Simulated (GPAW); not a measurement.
# TePb (Fm-3m): one start, several treatments of the self-energy

How much does the gap of TePb (Fm-3m) depend on the approximation to the self-energy?

Program: GPAW 26.7.0. Level of theory: PBE and many-body steps on it, plane waves. Results are calculated unless marked as measured.

**The experiments to reproduce.**

- Gap 0.19 eV: electronic band gap at 4 K; 4 K; bulk crystal (quoted in “Lattice Properties of PbX (X = S, Se, Te): Experimental Studies and ab initio Calculations Including Spin-Orbit Effects”, 2008, arxiv:0808.3152).

- Gap 0.37 eV: thermally activated gap from Seebeck maximum; Seebeck coefficient maximum; bulk crystal (Bridgman-grown p-type crystal, maximum near 450-500 K) (“Site-Specific Contributions to the Band Inversion in a Topological Crystalline Insulator”, 2015, arxiv:1506.06328).

- Gap 0.32 eV: direct gap at L; earlier experiment (Expt. column of Table 1); 300 K; bulk crystal (literature value) (quoted in “Electronic band structure of epitaxial PbTe (111) thin films observed by angle-resolved photoemission spectroscopy”, 2017, arxiv:1704.07516).

### Step 1. Set-up

The structure is cubic, space group Fm-3m (No. 225). The conventional cell has a = 6.462 Å, b = 6.462 Å, c = 6.462 Å, α = 90.00°, β = 90.00°, γ = 90.00°. Nearest to Te lie 6 Pb at 3.23 Å. Nearest to Pb lie 6 Te at 3.23 Å. Farther neighbours and most contacts between anions are not listed.

As a file:

```xyz
2
Lattice="0.0000 3.2310 3.2310 3.2310 0.0000 3.2310 3.2310 3.2310 0.0000" Properties=species:S:1:pos:R:3 pbc="T T T"
Te    3.2310    3.2310    3.2310
Pb    0.0000    0.0000    0.0000
```

The cell and positions come from the Crystallography Open Database and are kept as given unless a step says otherwise. Spin-orbit coupling is left out unless a step names it.

### Step 2. Empty states on the mesh, 4×4×4 mesh, 291 bands

This step: GPAW 26.7.0; DFT, PBE, plane waves, PAW.

The sums over transitions need many empty states on a uniform mesh; this step solves for them.

Contents of run.py:

```python
import json
import numpy as np
from gpaw.mpi import world
from gpaw import GPAW

calc = GPAW('gs.gpw').fixed_density(kpts={'size': (4, 4, 4), 'gamma': True},
    parallel={'domain': 1, 'band': 1},
    txt='nscf.txt')
calc.diagonalize_full_hamiltonian(nbands=291)
calc.write('full.gpw', mode='all')
res = {}
kpts = calc.get_ibz_k_points()
res['kpts'] = kpts
res['eigenvalues'] = [calc.get_eigenvalues(kpt=k) for k in range(len(kpts))]
res['n_electrons'] = calc.get_number_of_electrons()

if world.rank == 0:
    with open('result.json', 'w') as f:
        json.dump(res, f, default=lambda x: x.tolist())
```

The run is started by

```
$ mpirun -n 4 gpaw python run.py
```

Numbers of over 12 decimals in the logs are rounded to 6 here.

The program printed:

```text
Diagonalizing LCAO Hamiltonian
Converting LCAO to pw mode
convergence criteria:
- Maximum integral of absolute [eigenst]ate change: 4e-08 eV^2 / valence electron
maximum number of iterations: 100

SCF iterations
|iter     |     time |      energy | eigst |  dens |
|iter:   1|  |             | +1.73 |       |
|iter:   2|  |             | +0.71 |       |
|iter:   3|  |             | -0.95 |       |
[...]
|iter:   7|  |             | -5.74 |       |
|iter:   8|  |             | -6.78 |       |
|iter:   9|  |             | -7.58c|       |
SCF steps: 9
  __  _  _
 | _ |_)|_||  |
 |__||  | ||/\| - 26.7.0

Input parameters:
  mode=PW(ecut=450.000000),
  convergence={'density': 1e-06, 'bands': -3},
  gpts=array([24, 24, 24]),
  kpts=MonkhorstPack(size=(4, 4, 4), gamma=True),
  maxiter=100,
  nbands=17,
  occupations=Occupations(name='fermi-dirac', width=0.001, fixmagmom=False),
  parallel={'domain': 1, 'band': 1},
  xc=XC(name='PBE')
Matrix size: 1475x1475
# Writing to full.gpw (mode='all')
  [... matrices ...]

timing:  # [seconds]
  Total: 3.269  # ━━━━━━━━━━━━━━━━━━━━━━━━━━━━━━━━━━━━━━━━━━━━━━━━━━━━━━━━━━━
```

It took 6.8 s on 4 MPI ranks of Intel Xeon 6975P-C (Granite Rapids), shared host; peak memory 1.4 GiB.

Numbers from this step:

* gap: 0.6927 eV
* k of the valence top: 0.5, 0.5, 0.5
* k of the conduction bottom: 0.5, 0.5, 0.5
* least direct gap: 0.6927 eV
* k points computed: 8
* lowest point of the top converged band, above the valence top: 136.9110 eV

On this mesh the gap is 0.693 eV.

### Step 3. G0W0, Godby-Needs plasmon pole

G0W0 replaces the xc potential by the self-energy, built once from these orbitals. Only a window of levels is corrected, while the sums run over the empty bands that the input names.

This step: G0W0 with a vertex from the rALDA kernel on PBE, plane waves, PAW.

Contents of run.py:

```python
import json
import numpy as np
from gpaw.mpi import world
from gpaw.response.g0w0 import G0W0

gw = G0W0('full.gpw',
    filename='gw',
    kpts=[0, 7],
    bands=(8, 12),
    ecut=150,
    nbands=281,
    integrate_gamma='WS',
    ppa=True,
    xc='rALDA',
    fxc_mode=None,
    fxc_modes=['GWP', 'GWS', 'GWG'],
    do_GW_too=True)
gw.calculate()
res = {mode: {k: v for k, v in r.items() if k != 'sigma_eskwn'}
       for mode, r in gw.all_results.items()}

if world.rank == 0:
    with open('result.json', 'w') as f:
        json.dump(res, f, default=lambda x: x.tolist())
```

The run is started by

```
$ mpirun -n 4 gpaw python run.py
```

The program printed:

```text
Using integrator: PointIntegrator
FrequencyGridDescriptor(from 0.000+0.000j to 0.000+27.211j eV, 2 points)
Nonperiodic BCs:  [False False False]
Using integrator: PointIntegrator
FrequencyGridDescriptor(from 0.000+0.000j to 0.000+27.211j eV, 2 points)
Nonperiodic BCs:  [False False False]
  ___  _ _ _
 |   || | | |
 | | || | | |
 |__ ||_____|
 |___|

BZ k-points: Symmetries present (total): 48

  [... matrices ...]
64 k-points: 4 x 4 x 4 Monkhorst-Pack grid + [1/8,1/8,1/8]
8 k-points in the irreducible part of the Brillouin zone
       k-points in crystal coordinates                weights
   0:     0.00000000    0.00000000    0.00000000          1/64
   1:     0.25000000    0.25000000    0.00000000          6/64
   2:     0.25000000    0.25000000    0.25000000          8/64
   3:     0.50000000    0.25000000   -0.25000000          6/64
   4:     0.50000000    0.25000000    0.25000000         12/64
   5:     0.50000000    0.50000000    0.00000000          3/64
   6:     0.50000000    0.50000000    0.25000000         24/64
   7:     0.50000000    0.50000000    0.50000000          4/64

Distributing spins, k-points and bands (1 x 2 x 4) over 4 processes
Number of blocks: 1

Quasi particle states:
k-points (IBZ indices): [0, 7]
Band range: (8, 12)
  [... matrices ...]
Computational parameters:
Plane wave cut-off: 150 eV
Number of bands: 281
Coulomb cutoff: None
Broadening: 0.1 eV

fxc modes: GW, GWG, GWP, GWS
Kernel: rALDA
Using Godby-Needs plasmon-pole approximation:
  Fitting energy: i*E0, E0 = 1.000 Hartree
Summing all q:

Calculating screened Coulomb potential
No Coulomb truncation
FrequencyGridDescriptor(from 0.000+0.000j to 0.000+27.211j eV, 2 points)
Removing empty qpoint cache files...

Calculating chi0 body with:
    Ground state adapter containing:
    Number of spins: 1
    Number of kpoints: 64
    Number of irreducible kpoints: 8
    Number of completely occupied states: 10
    Number of partially occupied states: 10
    Occupied states memory: 2.109375 M / cpu

    Linear response parametrization:
    q_c: [0.0, 0.0, 0.0]
    Number of frequency points: 2
    Planewave cutoff: 150.0
    Number of bands: 281
    Number of planewaves: 283
    Broadening (eta): 1e-06
    comm.size: 4
    kncomm.size: 4
    blockcomm.size: 1

    Memory estimate of potentially large arrays:
        chi0_wGG: 2.444122 M / cpu
Integrating chi0 body.

Symmetries of q_c:
    Direct symmetries (Uq -> q): 48
    Indirect symmetries (TUq -> q): 0
In total 48 allowed symmetries.

  [... matrices ...]
8 groups of equivalent kpoints. 87.5% reduction.

Integral kind: response function
Integrating chi0 head and wings.

Symmetries of q_c:
    Direct symmetries (Uq -> q): 48
    Indirect symmetries (TUq -> q): 0
In total 48 allowed symmetries.

  [... matrices ...]
8 groups of equivalent kpoints. 87.5% reduction.

Integral kind: response function wings
Calculating rALDA kernel at 150.0 eV cutoff
q point 0 complete
q point 1 complete
q point 2 complete
q point 3 complete
q point 4 complete
q point 5 complete
q point 6 complete
q point 7 complete

Calculating chi0 body with:
    Ground state adapter containing:
    Number of spins: 1
    Number of kpoints: 64
[... the further q-points ...]

Results:
f:      Occupation numbers
eps:     KS-eigenvalues [eV]
vxc:     KS vxc [eV]
exx:     Exact exchange [eV]
sigma:   Self-energies [eV]
dsigma:  Self-energy derivatives
Z:       Renormalization factors
qp:      QP-energies [eV]

k-point 0 (0): (0.000, 0.000, 0.000)                GWP
band       f     eps     vxc     exx   sigma  dsigma       Z      qp
                                                                  GWP
   8   1.000   4.304 -13.261 -15.247   1.310  -0.309   0.764   3.788
   9   1.000   4.304 -13.261 -15.247   1.310  -0.309   0.764   3.788
  10   0.000   9.720 -12.873  -8.253  -4.781  -0.311   0.763   9.598
  11   0.000   9.720 -12.873  -8.253  -4.781  -0.311   0.763   9.598
                                                                  GWS
   8   1.000   4.304 -13.261 -15.247   1.920  -0.275   0.784   4.253
   9   1.000   4.304 -13.261 -15.247   1.920  -0.275   0.784   4.253
[...]
GWG
[...]
GW
[...]
k-point 1 (7): (0.500, 0.500, 0.500)                GWP
band       f     eps     vxc     exx   sigma  dsigma       Z      qp
                                                                  GWP
[...]
GWS
[...]
GWG
[...]
GW
[...]
9   1.000   5.697 -14.481 -15.155   0.285  -0.268   0.788   5.390
  10   0.000   6.389 -11.263  -8.147  -3.311  -0.254   0.797   6.234
  11   0.000   6.914 -11.613  -8.514  -3.308  -0.260   0.794   6.748
```

Run time: 11 min. Hardware: 4 MPI ranks; peak memory 5.3 GiB; 42 min of CPU time.

This step gave:

```yaml
gap_with_the_vertex_in_the_polarisability: 0.8130 eV
gap_with_the_vertex_in_the_self_energy: 0.9014 eV
gap_with_the_vertex_in_both: 0.8751 eV
g0w0_gap_on_the_points_computed: 0.8439 eV
least_direct_g0w0_gap_on_the_computed_points: 0.8439 eV
z_at_the_valence_top: 0.7884
z_at_the_conduction_bottom: 0.7972
starting_gap_on_the_mesh: 0.6927 eV
k_of_the_valence_top: 0.5, 0.5, 0.5
k_of_the_conduction_bottom: 0.5, 0.5, 0.5
```

The gap on the mesh goes from 0.69 eV to 0.84 eV, a correction of +0.15 eV.

### Step 4. G0W0 with rALDA vertex

Changes to run.py since step 3:

```diff
@@ -9,4 +9,4 @@
     bands=(8, 12),
-    ecut=150,
-    nbands=281,
+    ecut=90,
+    nbands=130,
     integrate_gamma='WS',
@@ -14,5 +14,3 @@
     xc='rALDA',
-    fxc_mode=None,
-    fxc_modes=['GWP', 'GWS', 'GWG'],
-    do_GW_too=True)
+    fxc_mode='GWG')
 gw.calculate()
```

The run is started by

```
$ mpirun -n 4 gpaw python run.py
```

The program printed:

```text
Using integrator: PointIntegrator
FrequencyGridDescriptor(from 0.000+0.000j to 0.000+27.211j eV, 2 points)
Nonperiodic BCs:  [False False False]
Using integrator: PointIntegrator
FrequencyGridDescriptor(from 0.000+0.000j to 0.000+27.211j eV, 2 points)
Nonperiodic BCs:  [False False False]
  ___  _ _ _
 |   || | | |
 | | || | | |
 |__ ||_____|
 |___|

BZ k-points: Symmetries present (total): 48

  [... matrices ...]
64 k-points: 4 x 4 x 4 Monkhorst-Pack grid + [1/8,1/8,1/8]
8 k-points in the irreducible part of the Brillouin zone
       k-points in crystal coordinates                weights
   0:     0.00000000    0.00000000    0.00000000          1/64
   1:     0.25000000    0.25000000    0.00000000          6/64
   2:     0.25000000    0.25000000    0.25000000          8/64
[...]
6:     0.50000000    0.50000000    0.25000000         24/64
   7:     0.50000000    0.50000000    0.50000000          4/64

Distributing spins, k-points and bands (1 x 2 x 4) over 4 processes
Number of blocks: 1

Quasi particle states:
k-points (IBZ indices): [0, 7]
Band range: (8, 12)
  [... matrices ...]
Computational parameters:
Plane wave cut-off: 90 eV
Number of bands: 130
Coulomb cutoff: None
Broadening: 0.1 eV

fxc modes: GWG
Kernel: rALDA
Using Godby-Needs plasmon-pole approximation:
  Fitting energy: i*E0, E0 = 1.000 Hartree
Summing all q:

Calculating screened Coulomb potential
No Coulomb truncation
FrequencyGridDescriptor(from 0.000+0.000j to 0.000+27.211j eV, 2 points)
Removing empty qpoint cache files...

Calculating chi0 body with:
    Ground state adapter containing:
    Number of spins: 1
    Number of kpoints: 64
    Number of irreducible kpoints: 8
    Number of completely occupied states: 10
    Number of partially occupied states: 10
[...]
q_c: [0.0, 0.0, 0.0]
    Number of frequency points: 2
    Planewave cutoff: 90.0
    Number of bands: 130
    Number of planewaves: 137
    Broadening (eta): 1e-06
    comm.size: 4
    kncomm.size: 4
    blockcomm.size: 1

    Memory estimate of potentially large arrays:
        chi0_wGG: 0.572784 M / cpu
Integrating chi0 body.

Symmetries of q_c:
    Direct symmetries (Uq -> q): 48
    Indirect symmetries (TUq -> q): 0
In total 48 allowed symmetries.

  [... matrices ...]
8 groups of equivalent kpoints. 87.5% reduction.

Integral kind: response function
Integrating chi0 head and wings.

Symmetries of q_c:
    Direct symmetries (Uq -> q): 48
    Indirect symmetries (TUq -> q): 0
In total 48 allowed symmetries.

  [... matrices ...]
8 groups of equivalent kpoints. 87.5% reduction.

Integral kind: response function wings
Calculating rALDA kernel at 90.0 eV cutoff
q point 0 complete
q point 1 complete
q point 2 complete
[...]
q point 6 complete
q point 7 complete

Calculating chi0 body with:
    Ground state adapter containing:
    Number of spins: 1
    Number of kpoints: 64
[... the further q-points ...]

Results:
f:      Occupation numbers
eps:     KS-eigenvalues [eV]
vxc:     KS vxc [eV]
exx:     Exact exchange [eV]
sigma:   Self-energies [eV]
dsigma:  Self-energy derivatives
Z:       Renormalization factors
qp:      QP-energies [eV]

k-point 0 (0): (0.000, 0.000, 0.000)                GWG
band       f     eps     vxc     exx   sigma  dsigma       Z      qp
                                                                  GWG
   8   1.000   4.304 -13.261 -15.247   1.963  -0.282   0.780   4.287
   9   1.000   4.304 -13.261 -15.247   1.963  -0.282   0.780   4.287
  10   0.000   9.720 -12.873  -8.253  -3.966  -0.278   0.783  10.233
[...]
k-point 1 (7): (0.500, 0.500, 0.500)                GWG
band       f     eps     vxc     exx   sigma  dsigma       Z      qp
                                                                  GWG
[...]
10   0.000   6.389 -11.263  -8.147  -2.729  -0.237   0.808   6.702
  11   0.000   6.914 -11.613  -8.514  -2.711  -0.244   0.804   7.226
```

Run time: 97 s. Hardware: 4 MPI ranks; peak memory 3.1 GiB; 6.5 min of CPU time.

This step gave:

```yaml
quasiparticle_gap_on_the_points_computed: 0.8299 eV
least_direct_quasiparticle_gap_on_the_computed_points: 0.8299 eV
z_at_the_valence_top: 0.7971
z_at_the_conduction_bottom: 0.8084
starting_gap_on_the_mesh: 0.6927 eV
k_of_the_valence_top: 0.5, 0.5, 0.5
k_of_the_conduction_bottom: 0.5, 0.5, 0.5
```

Against G0W0 in GPAW (4×4×4 mesh, 281 bands, screening to 150 eV, Godby-Needs plasmon pole), the gap moves by −0.014 eV.

### Step 5. Side by side

Times are wall times on 4 MPI ranks of Intel Xeon 6975P-C (Granite Rapids), shared host, good to a factor of about two.

```
                           run   mesh  bands  screening cutoff (eV)  DFT gap (eV)  gap on the mesh (eV)  direct (eV)    time
G0W0, Godby-Needs plasmon pole  4×4×4    281                    150         0.693                 0.844        0.844  11 min
        G0W0 with rALDA vertex  4×4×4    130                     90         0.693                 0.830        0.830    97 s
```

### Step 6. Results

- G0W0, Godby-Needs plasmon pole: 0.844 eV
- G0W0 with rALDA vertex: 0.830 eV
- known limits: not at the basis limit; model gap, bands may invert with spin-orbit coupling; no spin-orbit coupling; coarse k mesh

**Reading.** G0W0 with rALDA vertex: −0.014 eV against G0W0, Godby-Needs plasmon pole, at other bands or cutoff, so not like for like. With the rALDA kernel as a vertex the gap is 0.81 eV (in the polarisability), 0.90 eV (in the self-energy) and 0.88 eV (in both), against 0.84 eV without. Against experiment, by G0W0, Godby-Needs plasmon pole: the gap of 0.84 eV lies +0.65 eV from the measured 0.19 eV (electronic, 4 K, quoted 2008); the gap of 0.84 eV lies +0.47 eV from the measured 0.37 eV (transport, 2015); the direct gap of 0.84 eV lies +0.52 eV from the measured 0.32 eV (direct, 300 K, quoted 2017). An exciton line or allowed optical edge lies below the quasiparticle gap by the binding energy; a forbidden edge can push the onset above it. These are gaps on the mesh, at modest bands and cutoff. The calculation has static nuclei and no excitons; a measured gap holds zero-point and thermal motion, which in such lone-pair compounds can raise it as well as lower it. With atoms this heavy the missing spin-orbit coupling can matter too. Bands and cutoff are finite, so the gap is not at the basis limit. The miss can reach some tenths of an eV and take either sign; the mesh is an error of its own. These stock PAW sets were not made for GW; the filled d or f shell of Te lies in the frozen core, which bears on start and correction. In the G0W0 runs levels were corrected at 2 k points alone, so a gap called «on the mesh» is the least over those, and an edge elsewhere would be missed. The 4×4×4 mesh is coarse for this cell, which bears on the long-range parts of exchange and screening. Where an edge is built on 6p states of lead, bismuth or thallium, scalar-relativistic gaps usually stand too wide, by a few tenths to over one eV. With atoms this heavy and so narrow a gap, spin-orbit coupling can invert the bands. These scalar-relativistic gaps are then model values, not to be set against experiment, and a spin-orbit change taken from DFT can't simply be added.

[Paths, hosts, dates, memory and timing lines, banners, echoed tables and standing remarks are left out of the program output.]

[Logs are printed without paths, hosts, clocks, repeated set-up lines and the standing remarks that a program may print on its own settings, such as how far it seeks lower states.]

[Runs of the session that timed out or met a known fault of the program may be left out.]

[Hosts, paths, dates, database ids (printed as entryN), source tags and the programs' standing remarks are cut or masked in the printed files.]
